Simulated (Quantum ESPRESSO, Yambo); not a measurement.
A series of runs on ZnSe (Stilleite).

It takes space group F-43m (No. 216, cubic). The conventional cell has a = 5.668 Å, b = 5.668 Å, c = 5.668 Å, α = 90.00°, β = 90.00°, γ = 90.00°. Nearest to Zn lie 4 Se at 2.45 Å. Se has 4 Zn at 2.45 Å nearest. Farther neighbours and most contacts between anions are not listed.

```cif
data_structure
_symmetry_space_group_name_H-M 'P 1'
_symmetry_Int_Tables_number 1
_cell_length_a 4.0076
_cell_length_b 4.0076
_cell_length_c 4.0076
_cell_angle_alpha 60.000
_cell_angle_beta 60.000
_cell_angle_gamma 60.000
_cell_volume 45.51
loop_
_atom_site_label
_atom_site_type_symbol
_atom_site_fract_x
_atom_site_fract_y
_atom_site_fract_z
_atom_site_occupancy
Zn1 Zn 0.00000 0.00000 0.00000 1
Se2 Se 0.25000 0.25000 0.25000 1
```

The cell and positions come from the Crystallography Open Database and are kept as given unless a step says otherwise.

G0W0 on PBE (4×4×4 mesh, Godby-Needs plasmon pole) with the bands raised and the other setting held. Program: Yambo 5.3.0.

```
                             run  1000 / bands  G0W0 gap (eV)
430 bands, screening to 210.9 eV         2.326          2.040
314 bands, screening to 210.9 eV         3.185          2.039
125 bands, screening to 210.9 eV             8          2.041
 73 bands, screening to 210.9 eV          13.7          2.048
 45 bands, screening to 210.9 eV         22.22          2.073
```

Question: Fit the values against 1000 / bands by a straight line and predict the withheld run, 211 bands, screening to 210.9 eV (1000 / bands = 4.739). How good is the prediction?

Least squares: the means are x = 9.886 and y = 2.048 eV; Σ(x − x̄)(y − ȳ) = 0.443 and Σ(x − x̄)² = 272.3, so the slope is 0.001627.

G0W0: 2.032 +0.00163 x eV, with an r.m.s. residual of 0.004 eV. It predicts 2.040 eV; the run gave 2.039 eV, a miss of −0.001 eV, 3 % of the range of the series. The prediction is good.

An intercept here is a limit in this one setting alone. Bands and cutoff are coupled, so one setting never gives the basis limit.

Limits: not at the basis limit; no spin-orbit coupling; coarse k mesh.

Wall times in the study that this comes from, which may hold more runs than are used here (PBE, ZnSe, 2 atoms, cutoff 104 Ry), all on 4 MPI ranks of Arm Neoverse V2, shared host:

| program | run | k-mesh | bands | wall time |
| --- | --- | --- | --- | --- |
| Quantum ESPRESSO's pw.x | SCF | 6×6×6 | – | 11 s |
| Quantum ESPRESSO's pw.x | states at fixed density | 4×4×4 | 430 | 66 s |

Each time is that of one step. Some steps read the files of earlier runs, which need not all be listed here.

[Paths, hosts, dates, memory and timing lines, banners, echoed tables and standing remarks are left out of the program output.]

[Logs are printed without paths, hosts, clocks, repeated set-up lines and the standing remarks that a program may print on its own settings, such as how far it seeks lower states.]

[Runs of the session that timed out or met a known fault of the program may be left out.]

[Hosts, paths, dates, database ids (printed as entryN), source tags and the programs' standing remarks are cut or masked in the printed files.]

[This study's Quantum ESPRESSO runs used version 7.5.]
